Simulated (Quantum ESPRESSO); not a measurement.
# Monolayer H-WS2: surface electronic structure, part 6 of 8

Wanted: the bands by layer, the work function or ionisation potential, and valence spectra of monolayer H-WS2.

From the literature, measured:
- Spin–orbit splitting, valence band splitting at K: 0.42 eV (k-resolved PEEM (microARPES), EDC fits; transferred single layer on hBN flake, annealed in UHV). “Imaging microscopic electronic contrasts at the interface of single-layer WS2 with oxide and boron nitride substrates”, 2019, arxiv:1903.10400.
- Band energy, valence band maximum at K above the local valence band maximum at Gamma: 0.2 eV (k-resolved PEEM (microARPES), EDC fits; transferred single layer; same offset found on SiO2, TiO2 and hBN; one value quoted for all three substrates (hBN, SiO2, TiO2); bands strongly broadened on the oxides). “Imaging microscopic electronic contrasts at the interface of single-layer WS2 with oxide and boron nitride substrates”, 2019, arxiv:1903.10400.
- Spin–orbit splitting, valence band maximum at K, twist angle 33 deg: 440 meV (nano-ARPES; CVD monolayer flake 1 transferred onto epitaxial graphene; 70 K; Transferred flake on graphene, tensile strain inferred from DFT comparison; splitting varies with twist angle). “Strain and Spin-Orbit Coupling Engineering in Twisted WS2/Graphene Heterobilayer”, 2021, pmc:8625993.

Quantum ESPRESSO 7.5; DFT, PBEsol, plane waves, ultrasoft GBRV pseudopotentials, scalar-relativistic (the session's first sound run).

So far: The crystal that the slab is cut from; Relaxing the atoms; Self-consistent run; Planar potential and vacuum level; Projected DOS and spectra; Bands by layer.

## Step 7: Bands by layer (continued)

A(k,E), top over k along the path and E. Zero: valence-band maximum.

Ten even steps from '_' (0.00 eV⁻¹) to '@' (1.97 eV⁻¹), each cell a mean:
```
______......________::==--==::..____________..::..__________
____________::..____________________..::::......::..________
....____________::______________..::____..........::........
____..::..________....______..::..__....______....__..::..__
....______::::::::--**@@@@@@##==--::____......__________....
______..______..::--..______..::::::--::..__________________
__________....::..________________..________________________
____________________________________________________________
____________________________________________________________
____________________________________________________________
__..________________..........__________________________....
______..............__________......____________......______
__________..----::::::......::::..__....----====..__________
______..::::________..::::::......====::..______....________
::::::..____::..::::__::::::__..::::__..::::--::--==--::::::
..______....____....::::..::--..____....____________..____..
::--..::____....::....______..::..______..............==--::
::::----::::::..________________....________________....::::
..::::::::--....__________________..::--::..::::....::..::..
..______......________________________..::::______________..
::......__......____________________..____..::::--::..____::
::----::..______....____________::..__....__________..==--::
```
Columns: k along the path (Å⁻¹) from 0 to 3.18; rows upwards: E (eV) from -6.18 to 5.38.

A(k,E), middle over k along the path and E. Zero: valence-band maximum.

Values in eV⁻¹, 12 rows by 16 columns, each cell a mean:
```
0.04 0.13 0.29 0.22 0.02 0.02 0.05 0.03 0.01 0.03 0.21 0.25 0.65 0.35 0.21 0.04
0.53 0.66 0.22 0.05 0.23 0.10 0.04 0.04 0.18 0.22 0.22 0.24 0.39 0.75 0.79 0.50
0.24 0.42 0.74 0.76 0.62 0.84 0.95 0.98 0.72 0.69 0.77 1.09 1.00 0.71 0.50 0.24
0.51 0.29 0.34 0.34 0.36 0.08 0.02 0.03 0.21 0.33 0.22 0.03 0.02 0.02 0.21 0.52
0.02 0.01 0.01 0.02 0.01 0.01 0.01 0.01 0.01 0.01 0.01 0.01 0.01 0.01 0.01 0.02
0.63 0.19 0.02 0.02 0.04 0.18 0.25 0.23 0.09 0.01 0.01 0.01 0.01 0.03 0.31 0.61
0.03 0.32 0.44 0.49 0.40 0.16 0.09 0.11 0.25 0.36 0.35 0.45 0.44 0.35 0.17 0.03
0.03 0.09 0.07 0.22 0.29 0.24 0.39 0.28 0.35 0.42 0.33 0.15 0.11 0.21 0.07 0.03
0.12 0.04 0.16 0.09 0.30 0.75 0.95 0.96 0.43 0.17 0.15 0.10 0.05 0.06 0.14 0.12
0.30 0.43 0.20 0.24 0.35 0.22 0.02 0.08 0.46 0.18 0.03 0.10 0.14 0.15 0.17 0.28
0.19 0.07 0.31 0.35 0.10 0.01 0.01 0.01 0.02 0.24 0.34 0.33 0.37 0.31 0.25 0.20
0.21 0.28 0.26 0.32 0.35 0.09 0.00 0.02 0.26 0.38 0.30 0.06 0.07 0.09 0.19 0.21
```
Columns: k along the path (Å⁻¹) from 0 to 3.18; rows upwards: E (eV) from -6.18 to 5.38.

Peaks of A(k,E) at the labelled points: for each region the eleven nearest the zero at most, each over 6 % of that point's highest, and the highest may be left out; weight and spread sum the levels within three half widths or 0.3 eV, so near peaks share levels. Peaks of the spectral function, the first 40 of 84 rows:

```csv
point,weight on,E (eV),A (1/eV),weight near the peak,rms spread of levels (eV)
K,total,-6.04,6.416,1,0
K,total,-5.56,6.418,1,0
K,total,-4.68,6.424,1,0
K,total,-3.92,6.308,1,0
K,total,-3.4,6.392,1,0
K,total,-2.5,6.387,1,0
K,total,0,6.343,1,0
K,total,2.08,6.374,1,0
K,total,3.22,6.347,1,0
K,total,4.2,6.397,1,0
K,top,-6.04,1.525,0.237,0
K,top,-5.56,1.894,0.296,0
K,top,-4.68,1.731,0.269,0
K,top,-3.92,1.669,0.263,0
K,top,-3.4,2.455,0.386,0
K,top,-2.5,1.919,0.3,0
K,top,0,0.731,0.115,0
K,top,2.08,0.242,0.037,0
K,top,3.22,1.712,0.271,0
K,top,4.2,0.914,0.142,0
K,middle,-6.04,0.806,0.126,0
K,middle,-5.56,0.53,0.082,0
K,middle,-4.68,1.143,0.178,0
K,middle,-3.92,1.875,0.301,0
K,middle,-3.4,0.245,0.035,0
K,middle,-2.5,0.801,0.125,0
K,middle,0,3.844,0.607,0
K,middle,2.08,3.57,0.561,0
K,middle,3.22,1.523,0.238,0
K,middle,4.2,3.421,0.536,0
Γ,total,-2.8,12.73,2,0
Γ,total,-2.32,6.438,1,0
Γ,total,-1.5,12.7,2,0
Γ,total,-0.26,6.36,1,0
Γ,total,3.06,14.11,4,0.073
Γ,total,3.2,14.09,4,0.073
Γ,total,4.94,6.545,1,0
Γ,total,5.32,6.761,2,0.12
Γ,top,-2.8,1.467,0.228,0
Γ,top,-2.32,1.954,0.309,0
```

States with weight above 0.08 nearest the zero at K of the zone, within the window kept, -6.5 to 5.4 eV (levels that the program groups as degenerate share a row):

```csv
E (eV),"weight, total","weight, top","weight, middle"
-6.03,1.00,0.24,0.13
-5.56,1.00,0.30,0.08
-4.68,1.00,0.27,0.18
-3.92,1.00,0.26,0.30
-3.39,1.00,0.39,0.04
-2.49,1.00,0.30,0.12
0.00,1.00,0.12,0.61
2.08,1.00,0.04,0.56
3.22,1.00,0.27,0.24
4.20,1.00,0.14,0.54
```

States with weight above 0.08 nearest the zero at Γ of the zone, within the window kept, -6.5 to 5.4 eV (levels that the program groups as degenerate share a row):

```csv
E (eV),"weight, total","weight, top","weight, middle"
-2.80,2.00,0.23,0.98
-2.31,1.00,0.31,0.06
-1.49,2.00,0.39,0.39
-0.26,1.00,0.21,0.24
3.06,2.00,0.50,0.38
3.21,2.00,0.62,0.56
4.94,1.00,0.21,0.03
5.33,1.00,0.32,0.01
```

States with weight above 0.08 nearest the zero at M of the zone, within the window kept, -6.5 to 5.4 eV (levels that the program groups as degenerate share a row):

```csv
E (eV),"weight, total","weight, top","weight, middle"
-4.58,1.00,0.23,0.33
-3.42,1.00,0.21,0.17
-2.27,1.00,0.32,0.10
-1.10,1.00,0.33,0.08
-0.99,1.00,0.17,0.36
3.15,1.00,0.03,0.79
3.49,1.00,0.14,0.43
4.07,1.00,0.21,0.19
4.89,1.00,0.27,0.25
5.25,1.00,0.19,0.42
```

Measured cost of this study's runs, whether or not they are used above (Quantum ESPRESSO's pw.x, PBEsol, WS2, 3 atoms, cutoff 544.2 eV), all on 4 MPI ranks of Arm Neoverse V2, shared host:

| run | k-mesh | wall time |
| --- | --- | --- |
| SCF | 12×12×1 | 16 s |
| bands at fixed density | – | 18 s |

Each time is that of one step. Some steps read the files of earlier runs, which need not all be listed here.

(Continued in part 7 of 8.)

[Logs are printed without paths, hosts, clocks, repeated set-up lines and the standing remarks that a program may print on its own settings, such as how far it seeks lower states.]

[Hosts, paths, dates, database ids (printed as entryN), source tags and the programs' standing remarks are cut or masked in the printed files.]

[Maps of the electrostatic potential energy from the unnamed code leave out the sawtooth potential of an applied field or a dipole correction, so their vacuum need not be flat; work functions include it.]
